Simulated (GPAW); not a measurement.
# The O K excitation threshold of Li2O (Fm-3m) under uniform strain

For each volume the threshold was computed as E(hole) − E(ground) plus the lowest empty eigenvalue of the hole cell (GPAW, LDA, 18-atom cell, total energies on 4×3×4 k points, the eigenvalue on 5×5×5, hole spin-paired). The values are raw, 9 eV above the value with the free atom's term for the hole's spin taken off; only their change is used. The threshold is the spectrum's zero, where absorption may be weak, not the visible edge.

| volume | ln(V/V₀) | threshold (eV) |
| --- | --- | --- |
| V × 0.94 | -0.06188 | 536.275 |
| V × 0.97 | -0.03046 | 536.214 |
| V × 1 | +0.00000 | 536.151 |
| V × 1.03 | +0.02956 | 536.020 |
| V × 1.06 | +0.05827 | ? |

Q: Fit a straight line in ln(V/V₀), give its slope, and predict the threshold at V × 1.06.

The means of the given rows are x̄ = -0.01570 and Ē = 536.165 eV. Σ(x − x̄)(E − Ē) = -0.01259 and Σ(x − x̄)² = 0.004645, so the slope is -2.71 eV, and the line passes the given rows within 0.029 eV. At x = +0.05827 it gives 536.165 + (-2.71) × (+0.07397) = 535.965 eV. The run gives 535.825 eV, a miss of +0.140 eV over a total move of -0.450 eV. The rows bend away from the line, so the slope is only a mean over the range. It stands for the clamped-ion volume deformation potential of the lowest empty level of the hole cell on this mesh (the hole may pull it below the band edge) against the O 1s level, with the hole's relaxation included: the threshold falls by 0.027 eV for 1 % of expansion. The charged cell's image error also scales with the cell's size and isn't taken out.

Wall times in the study that this comes from, which may hold more runs than are used here (GPAW, LDA, Li2O, cutoff 500 eV), all on 4 MPI ranks of Arm Neoverse V2, shared host:

| run | atoms | k-mesh | spectrum's k-mesh | empty bands | core hole | wall time |
| --- | --- | --- | --- | --- | --- | --- |
| SCF | 3 | 9×9×9 | – | – | – | 3.2 s |
| core-level spectrum | 18 | 4×3×4 | 5×5×5 | 90 | FCH | 79 s |
| core-level spectrum | 18 | 4×3×4 | 5×5×5 | 85 | FCH | 69 s |
| core-level spectrum | 18 | 4×3×4 | 5×5×5 | 88 | FCH | 69 s |
| core-level spectrum | 18 | 4×3×4 | 5×5×5 | 93 | FCH | 2.1 min |
| core-level spectrum | 18 | 4×3×4 | 5×5×5 | 96 | FCH | 2.2 min |

[Hosts, paths, dates, database ids (printed as entryN), source tags and the programs' standing remarks are cut or masked in the printed files.]

[Lists of maxima count a maximum above −3 eV only where it reaches 4 % of the highest in the window and stands out from its surroundings by 2 % of it (1.5 % where it reaches 55 %); shoulders and weaker maxima are passed over, and of the rest the first, up to two pre-edge ones and the few strongest are named.]
